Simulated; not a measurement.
# The valence band of Pb2Bi2Te2S3 as photoemission sees it, part 2 of 3

Aim: the valence spectrum of Pb2Bi2Te2S3 from He I to hard X-rays, and which orbitals make each feature.

DFT, r2SCAN, plane-wave PAW, default files, scalar-relativistic (the session's first sound run).

So far: The starting structure; Self-consistent run, DOS and bands.

## 2. Self-consistent run, DOS and bands (continued)

Shapes are the site's partial DOS without matrix elements, which overweights lines from ligand s bands. Emission peaks, by row:

```csv
line,energy (eV),height (%)
S K-beta,-8.137,14.21
S K-beta,-2.487,100
"S K-beta, E along x",-8.237,14.8
"S K-beta, E along x",-2.587,101.2
"S K-beta, E along y",-8.237,14.8
"S K-beta, E along y",-2.587,101.2
"S K-beta, E along z",-8.037,13.95
"S K-beta, E along z",-2.287,101.2
"S L2,3",-12.74,100
"S L2,3",-11.99,23.57
"S L2,3",-7.937,8.685
```

Table of broadened DOS, unweighted empty DOS by E, zero at the valence-band maximum; read off at these points:

```csv
E (eV),"broadened DOS, unweighted empty DOS (states/eV/cell)"
-0.96,0
-0.66,0
-0.36,0
-0.16,0
0.04,3.0e-5
0.14,1.5e-4
0.44,0.00692
0.74,0.100
0.94,0.383
1.24,1.68
1.54,3.90
1.84,6.01
2.04,6.85
2.34,7.34
2.64,6.88
2.94,5.95
3.14,5.91
3.44,5.92
3.74,5.58
4.04,7.17
4.24,9.19
4.34,9.51
4.54,7.89
4.84,4.35
5.14,3.80
5.34,3.52
5.64,3.46
5.94,3.40
6.24,2.99
6.44,3.42
6.74,3.73
7.04,3.60
```

Valence density in the ac plane at fractional y = 0.333, with atoms of Pb and Te and S within 0.2 Å of it. It is the smooth field of the valence electrons, not physical close to the nuclei.

Ten steps, logarithmic in the rise over the least value, from '_' (0 e/Å³) to '@' (13 e/Å³), each cell a mean:
```
____..______________________
..::::::....______________..
..::::::::..______________..
..::::::....______________..
..::::::....______________..
..............::::----::....
..______..::--==========--::
..______..::--====--====--::
..............::------::....
....::::....________________
....::....__________________
..::::::....______________..
................::::::......
..______....--++**####++--::
..________::--**%%%%%%##==::
............::--==++++==::..
....::::....______....____..
....::::....________________
....::::....________________
....::::....................
..........::::--==++++--::::
..______..::--**%%@@@@##==::
..________..--++##%%##++--::
____________....::::::::..__
```
Columns run along a (4.3 Å), rows up along c (16.9 Å). Atoms in or near the plane, at fractional coordinates: Pb at (0.67, 0.40), Te at (0.67, 0.09), S at (0.67, 0.70).

ELF in the ac plane at fractional y = 0.333, with atoms of Pb and Te and S within 0.2 Å of it. It is the smooth field of the valence electrons, not physical close to the nuclei.

Values, 24 rows by 14 columns, each cell a mean:
```
0.31 0.44 0.52 0.48 0.35 0.19 0.10 0.09 0.13 0.17 0.15 0.09 0.08 0.14
0.64 0.68 0.69 0.68 0.65 0.51 0.31 0.10 0.04 0.02 0.03 0.07 0.23 0.46
0.61 0.66 0.67 0.66 0.62 0.51 0.34 0.13 0.05 0.03 0.03 0.09 0.27 0.46
0.41 0.47 0.50 0.49 0.43 0.32 0.19 0.08 0.04 0.02 0.03 0.06 0.15 0.27
0.28 0.34 0.36 0.35 0.30 0.20 0.11 0.10 0.15 0.18 0.16 0.11 0.11 0.17
0.20 0.24 0.28 0.26 0.20 0.22 0.38 0.61 0.72 0.76 0.74 0.65 0.45 0.26
0.31 0.12 0.08 0.10 0.23 0.56 0.78 0.82 0.62 0.40 0.53 0.79 0.82 0.66
0.32 0.11 0.06 0.09 0.24 0.58 0.79 0.82 0.61 0.37 0.51 0.79 0.82 0.68
0.16 0.19 0.23 0.21 0.17 0.23 0.41 0.65 0.75 0.78 0.77 0.69 0.49 0.27
0.21 0.27 0.29 0.28 0.23 0.15 0.10 0.12 0.18 0.23 0.20 0.13 0.09 0.12
0.19 0.24 0.26 0.25 0.21 0.14 0.08 0.04 0.02 0.02 0.02 0.03 0.07 0.12
0.48 0.57 0.61 0.59 0.51 0.34 0.17 0.06 0.04 0.04 0.04 0.06 0.14 0.29
0.42 0.57 0.64 0.61 0.47 0.26 0.17 0.20 0.27 0.30 0.28 0.22 0.17 0.22
0.16 0.17 0.21 0.19 0.15 0.22 0.34 0.39 0.29 0.22 0.26 0.37 0.37 0.26
0.16 0.08 0.07 0.07 0.13 0.28 0.41 0.32 0.10 0.02 0.06 0.26 0.41 0.33
0.22 0.33 0.42 0.37 0.26 0.20 0.25 0.36 0.38 0.37 0.38 0.37 0.28 0.20
0.49 0.62 0.67 0.64 0.53 0.33 0.17 0.12 0.14 0.16 0.15 0.12 0.13 0.26
0.32 0.40 0.44 0.42 0.35 0.24 0.13 0.05 0.03 0.02 0.02 0.04 0.09 0.19
0.21 0.26 0.28 0.27 0.23 0.16 0.10 0.07 0.07 0.07 0.07 0.07 0.09 0.14
0.28 0.30 0.31 0.31 0.29 0.28 0.32 0.39 0.43 0.44 0.44 0.41 0.34 0.30
0.41 0.26 0.20 0.23 0.36 0.54 0.60 0.53 0.43 0.37 0.41 0.50 0.59 0.58
0.56 0.28 0.11 0.20 0.49 0.64 0.54 0.32 0.09 0.02 0.05 0.24 0.49 0.62
0.49 0.19 0.05 0.12 0.40 0.64 0.63 0.50 0.34 0.25 0.30 0.46 0.60 0.67
0.12 0.06 0.05 0.06 0.10 0.26 0.46 0.62 0.67 0.69 0.68 0.65 0.52 0.33
```
Columns run along a (4.3 Å), rows up along c (16.9 Å). Atoms in or near the plane, at fractional coordinates: Pb at (0.67, 0.40), Te at (0.67, 0.09), S at (0.67, 0.70).

Electrostatic potential energy in the ac plane at fractional y = 0.333, with atoms of Pb and Te and S within 0.2 Å of it. With pseudopotentials it is smooth inside the atoms' cores, unlike the true potential.

Ten even steps from '0' (-28 eV) to '9' (13 eV), each cell a mean:
```
99999999999999
98888999999999
88888999999999
88888999999999
87778899999999
98888998878899
99999983110279
99999983010279
98888998877899
88788999999999
98889999999999
99999999999999
99999998777889
99999861000148
89999740021027
99999885322478
99999999989999
99999999999999
88888999999999
87778899999999
99889886565578
99999856999747
99999865787568
99999998877899
```
Columns run along a (4.3 Å; values clipped at the 3rd and 97th percentile), rows up along c (16.9 Å). Atoms in or near the plane, at fractional coordinates: Pb at (0.67, 0.40), Te at (0.67, 0.09), S at (0.67, 0.70).

Recipe: projected DOS times atomic cross section and asymmetry factor (unpolarised light, 60° from the beam), occupied states only, Fermi edge at 20 K, a Lorentzian width of 0.05 eV growing by 0 eV per eV of binding energy, and a resolution of 0.45 eV. Curves are cut 10 eV under the photon energy, above any shell that the free atom's threshold puts out of reach, or at the lower edge of the window: 11.2 eV at 21.2 eV, 25.4 eV at 60 eV, 25.4 eV at 400 eV, 25.4 eV at 1486.7 eV and 25.4 eV at 5950 eV. Matrix elements of the solid and inelastic losses aren't modelled, nor non-dipole terms, which matter above 3 keV.

Share of each shell in the spectrum's area (%), by photon energy:

```csv
shell,21.2 eV,60 eV,400 eV,1486.7 eV,5950 eV
Bi 6s,2.3,0.1,1.8,1.2,2.7
Bi 6p,16.8,0.3,1.2,1.0,2.0
Bi 5d,0.0,54.0,32.7,45.4,44.3
Pb 6s,2.9,0.1,1.5,1.1,2.3
Pb 6p,6.3,0.1,0.5,0.5,0.9
Pb 5d,0.0,41.9,30.1,40.8,38.7
Te 5s,0.2,0.2,3.3,1.8,3.0
Te 5p,31.0,0.3,4.8,3.1,3.3
S 3s,0.0,0.9,8.7,3.1,2.4
S 3p,40.6,2.1,15.5,2.0,0.4
```

Cross sections used, in Mb an electron:

```csv
shell,21.2 eV,60 eV,400 eV,1486.7 eV,5950 eV
Bi 6s,0.44,0.022,0.0038,5.5e-4,5.3e-5
Bi 6p,1.4,0.071,0.0021,3.6e-4,3.2e-5
Bi 5d,-,3.4,0.015,0.0041,1.8e-4
Pb 6s,0.31,0.020,0.0033,4.9e-4,4.6e-5
Pb 6p,0.99,0.053,0.0016,2.8e-4,2.4e-5
Pb 5d,-,2.6,0.014,0.0037,1.5e-4
Te 5s,0.034,0.061,0.0072,8.4e-4,6.2e-5
Te 5p,1.4,0.050,0.0048,6.2e-4,3.1e-5
S 3s,-,0.19,0.013,9.8e-4,3.4e-5
S 3p,1.1,0.18,0.0092,2.5e-4,2.5e-6
```

At this level the gap is 0.63 eV on the path.

## 3. With spin–orbit coupling

This step: DFT, r2SCAN, plane-wave PAW, default files, with spin-orbit coupling.

Spin–orbit coupling splits and shifts levels of heavy atoms, so the bands are solved again with spinors.

Contents of input.yaml:

```yaml
crystal:
  lattice:
    - [4.25788, 0.0, 0.0]
    - [-2.12894, 3.6874322463, 0.0]
    - [0.0, 0.0, 16.9431]
  atoms:
    - { symbol: Bi, position: [0.0, 0.0, 0.80523] }
    - { symbol: Bi, position: [0.0, 0.0, 0.19477] }
    - { symbol: Pb, position: [0.6666666667, 0.3333333333, 0.39877] }
    - { symbol: Pb, position: [0.3333333333, 0.6666666667, 0.60123] }
    - { symbol: Te, position: [0.6666666667, 0.3333333333, 0.0894] }
    - { symbol: Te, position: [0.3333333333, 0.6666666667, 0.9106] }
    - { symbol: S, position: [0.0, 0.0, 0.5] }
    - { symbol: S, position: [0.6666666667, 0.3333333333, 0.70183] }
    - { symbol: S, position: [0.3333333333, 0.6666666667, 0.29817] }
kpoints:
  mp_grid: { grid: [6, 6, 2] }
  band_path:
    path:
      - [[0.0, 0.0, 0.0], [0.5, 0.0, 0.0], [0.333333, 0.333333, 0.0], [0.0, 0.0, 0.0], [0.0, 0.0, 0.5], [0.5, 0.0, 0.5], [0.333333, 0.333333, 0.5], [0.0, 0.0, 0.5]]
      - [[0.5, 0.0, 0.5], [0.5, 0.0, 0.0]]
      - [[0.333333, 0.333333, 0.5], [0.333333, 0.333333, 0.0]]
    npoints: 10
scf:
  occupations: { method: fermi_dirac, width: 0.02 }
  n_extra_bands: 44
hamiltonian:
  xc: r2scan
  pseudopotentials: { kind: paw_fr }
output:
  forces: true
  stress: true
  dos:
    projected: true
    de: 0.05
    e_range: [-30, 12]
    nscf_kmesh: { grid: [12, 12, 4] }
    method: { smearing: { sigma: 0.08, scheme: gaussian } }
  fatbands: true
magnetization:
  noncollinear: true
  spin_orbit: true
```

Run with:

```
$ dft run input.yaml --threads 4 --pin off --max-ram 12288MiB --backend cpu --events-out ev --progress --plain --runs-dir out
```

Numbers of over 12 decimals in the logs are rounded to 6 here.

The log of the run:

```text
scf.n_extra_bands = 44 over 108 filled bands (N_el = 108.0): the run solves 152 bands
Engine: dft, aarch64-unknown-linux-gnu
Pseudopotentials: kind: paw_fr
Pseudopotential: Bi, paw_fr, valence charge 15, recommended cutoff 500 eV (meta_gga), Bi.paw#standard-fr
Pseudopotential: Pb, paw_fr, valence charge 14, recommended cutoff 500 eV (meta_gga), Pb.paw#standard-fr
Pseudopotential: Te, paw_fr, valence charge 16, recommended cutoff 500 eV (meta_gga), Te.paw#standard-fr
Pseudopotential: S, paw_fr, valence charge 6, recommended cutoff 500 eV (meta_gga), S.paw#standard-fr
Functional definition: r2SCAN
  parameter k0 = 0.174
  parameter k1 = 0.065
  parameter a1 = 4.9479
  exchange = r2scan_x(k0 = k0, k1 = k1, a1 = a1)
  correlation = r2scan_c
non-collinear run that drives no moment, with spin-orbit: no starting moment large enough to seed its density (crystal.atoms[].spin), no starting occupations that ask for one, no magnetisation constraint and no magnetic field, so the semilocal B_xc is pinned to zero
Crystal: 9 atoms, lattice volume = 266.018 Å³
Basis set: ecut = 500 eV, 6787 PW (Γ), exchange–correlation on 128×128×500 points (64 copies of the dense FFT grid, shifted against one another)
Bands: 152, of which v1, the nominal top of the filled ones, is band 108 counted from 1 (107 counted from 0)
Symmetry: 12 space group operations + 12 with time reversal
Magnetic group: BNS 164.86 (UNI 1316), of the structure as read, at distance tolerance 6.4e-5 Å
k-points: 14 of 72
Projection manifold: j_resolved (fully-relativistic pseudo-atomic orbitals)
Non-local potential: Bi, projectors of the file, l = 0: 2, l = 1: 4, l = 2: 4, l = 3: 4
Non-local potential: Pb, projectors of the file, l = 0: 2, l = 1: 4, l = 2: 4, l = 3: 4
Non-local potential: Te, projectors of the file, l = 0: 2, l = 1: 4, l = 2: 4, l = 3: 4
Non-local potential: S, projectors of the file, l = 0: 2, l = 1: 4, l = 2: 4
PAW form: soft (Blöchl's): semilocal exchange-correlation on the pseudo side does not see the compensation charge
PAW frozen core: Bi, regenerated for the run's functional (the file was generated under x = pbe(κ = 0.804, μ = 0.219515), c = pbe(β = 0.066725))
PAW frozen core: Pb, regenerated for the run's functional (the file was generated under x = pbe(κ = 0.804, μ = 0.219515), c = pbe(β = 0.066725))
PAW frozen core: Te, regenerated for the run's functional (the file was generated under x = pbe(κ = 0.804, μ = 0.219515), c = pbe(β = 0.066725))
PAW frozen core: S, regenerated for the run's functional (the file was generated under x = pbe(κ = 0.804, μ = 0.219515), c = pbe(β = 0.066725))
PAW one-centre angular grid: Bi, 590 points (default); XC on 285 of its mesh's 2899 points in the sphere
PAW one-centre angular grid: Pb, 590 points (default); XC on 303 of its mesh's 2897 points in the sphere
PAW one-centre angular grid: Te, 590 points (default); XC on 224 Gauss nodes
[...]
preconditioner: auto → Kerker (q_TF=auto, 2.348 Å⁻¹)  [metal: Δε(μ)=0.028 eV  Ē_g=14.056 eV  σ=0.020 eV  W_gap=0.33  n_scr=66 (ndim 8)  ℏωp=18.8 eV  f_vac=0.003  D(μ)=0.62/eV (n_scr^D=2)]
spin=Noncollinear: Kerker preconditioning applied to the charge; magnetization (m_x, m_y, m_z) channels mix plain (no charge-response kernel on spin).
SCF iter   2: F=—  HF=-65216.926091 eV  |F-HF|=—  |Δ(HF+E_count)|=   2.17e-1  Δρ=1.79e-2  dr2=2.90e0  dr2_τ=2.52e-3  dr2_m=0.00e0 (ungated)  ethr=3.10e-3  |M|=0.00e0 ∫|m|=0.00e0 μB  |m|>n=0.0e0 m-floor=0.0e0 τ_xc=0.0e0  β_m=0.65  ⟨swp⟩=1.8  Hψ=1254  notcnv=0  defer=488
SCF iter   3: F=—  HF=-65216.609884 eV  |F-HF|=—  |Δ(HF+E_count)|=   3.16e-1  Δρ=4.03e-3  dr2=5.89e-1  dr2_τ=4.63e-4  dr2_m=0.00e0 (ungated)  ethr=2.69e-3  |M|=0.00e0 ∫|m|=0.00e0 μB  |m|>n=0.0e0 m-floor=0.0e0 τ_xc=0.0e0  β_m=0.80  ⟨swp⟩=2.2  Hψ=1093  notcnv=0  defer=524
SCF iter   4: F=—  HF=-65216.588967 eV  |F-HF|=—  |Δ(HF+E_count)|=   2.09e-2  Δρ=1.97e-3  dr2=1.10e-1  dr2_τ=7.46e-5  dr2_m=0.00e0 (ungated)  ethr=5.46e-4  |M|=0.00e0 ∫|m|=0.00e0 μB  |m|>n=0.0e0 m-floor=0.0e0 τ_xc=0.0e0  β_m=0.82  ⟨swp⟩=2.5  Hψ=1285  notcnv=0  defer=526
SCF iter   5: F=—  HF=-65216.579200 eV  |F-HF|=—  |Δ(HF+E_count)|=   9.77e-3  Δρ=8.62e-4  dr2=3.82e-2  dr2_τ=2.28e-5  dr2_m=0.00e0 (ungated)  ethr=1.02e-4  |M|=0.00e0 ∫|m|=0.00e0 μB  |m|>n=0.0e0 m-floor=0.0e0 τ_xc=0.0e0  β_m=0.91  ⟨swp⟩=2.1  Hψ=939  notcnv=0  defer=526
SCF iter   6: F=—  HF=-65216.577095 eV  |F-HF|=—  |Δ(HF+E_count)|=   2.10e-3  Δρ=6.19e-4  dr2=5.12e-3  dr2_τ=7.24e-6  dr2_m=0.00e0 (ungated)  ethr=3.53e-5  |M|=0.00e0 ∫|m|=0.00e0 μB  |m|>n=0.0e0 m-floor=0.0e0 τ_xc=0.0e0  β_m=0.95  ⟨swp⟩=2.1  Hψ=925  notcnv=0  defer=526
SCF iter   7: F=—  HF=-65216.577109 eV  |F-HF|=—  |Δ(HF+E_count)|=   1.41e-5  Δρ=2.08e-4  dr2=4.42e-4  dr2_τ=1.35e-6  dr2_m=0.00e0 (ungated)  ethr=4.74e-6  |M|=0.00e0 ∫|m|=0.00e0 μB  |m|>n=0.0e0 m-floor=0.0e0 τ_xc=0.0e0  β_m=0.98  ⟨swp⟩=2.2  Hψ=1031  notcnv=0  defer=526
SCF iter   8: F=—  HF=-65216.577127 eV  |F-HF|=—  |Δ(HF+E_count)|=   1.80e-5  Δρ=7.29e-5  dr2=7.63e-5  dr2_τ=1.34e-7  dr2_m=0.00e0 (ungated)  ethr=4.10e-7  |M|=0.00e0 ∫|m|=0.00e0 μB  |m|>n=0.0e0 m-floor=0.0e0 τ_xc=0.0e0  β_m=0.99  ⟨swp⟩=2.0  Hψ=1046  notcnv=0  defer=526
SCF iter   9: F=—  HF=-65216.577169 eV  |F-HF|=—  |Δ(HF+E_count)|=   4.18e-5  Δρ=2.97e-5  dr2=8.93e-6  dr2_τ=1.73e-8  dr2_m=0.00e0 (ungated)  ethr=7.06e-8  |M|=0.00e0 ∫|m|=0.00e0 μB  |m|>n=0.0e0 m-floor=0.0e0 τ_xc=0.0e0  β_m=0.99  ⟨swp⟩=2.3  Hψ=1335  notcnv=0  defer=526
SCF iter  10: F=—  HF=-65216.577170 eV  |F-HF|=—  |Δ(HF+E_count)|=   9.13e-7  Δρ=1.17e-5  dr2=1.27e-6  dr2_τ=6.67e-9  dr2_m=0.00e0 (ungated)  ethr=8.27e-9  |M|=0.00e0 ∫|m|=0.00e0 μB  |m|>n=0.0e0 m-floor=0.0e0 τ_xc=0.0e0  β_m=1.00  ⟨swp⟩=2.0  Hψ=1038  notcnv=0  defer=526
SCF iter  11: F=—  HF=-65216.577170 eV  |F-HF|=—  |Δ(HF+E_count)|=   3.42e-8  Δρ=5.01e-6  dr2=2.15e-7  dr2_τ=7.54e-10  dr2_m=0.00e0 (ungated)  ethr=1.18e-9  |M|=0.00e0 ∫|m|=0.00e0 μB  |m|>n=0.0e0 m-floor=0.0e0 τ_xc=0.0e0  β_m=1.00  ⟨swp⟩=2.0  Hψ=1089  notcnv=0  defer=526
SCF iter  12: F=-65216.577170 eV  HF=-65216.577170 eV  |F-HF|=4.81e-9  |Δ(HF+E_count)|=  8.51e-10  Δρ=1.66e-6  dr2=1.93e-8  dr2_τ=9.92e-11  dr2_m=0.00e0 (ungated)  ethr=9.26e-11  |M|=0.00e0 ∫|m|=0.00e0 μB  |m|>n=0.0e0 m-floor=0.0e0 τ_xc=0.0e0  ⟨swp⟩=16.1  Hψ=7304  notcnv=0
SCF 1 converged in 12 iterations: F = -65216.577170 eV  dr2 = 1.93e-8
[...]
NSCF: frozen V_eff on 93 k-points
NSCF: frozen V_eff on 69 k-points
```

The job ended after 23 min (4 threads of Arm Neoverse V1, shared host; peak memory 6 GiB).

The run was cut off at the time limit after its SCF cycle had converged; no result of it is taken.

(Continued in part 3 of 3.)

[Logs are printed without paths, hosts, clocks, repeated set-up lines and the standing remarks that a program may print on its own settings, such as how far it seeks lower states.]

[Hosts, paths, dates, database ids (printed as entryN), source tags and the programs' standing remarks are cut or masked in the printed files.]

[Maps of the electrostatic potential energy from the program leave out the sawtooth potential of an applied field or a dipole correction, so their vacuum need not be flat; work functions include it.]

[Peak lists hold at most the 14 tallest peaks of each spectrum; further lines can be left out.]
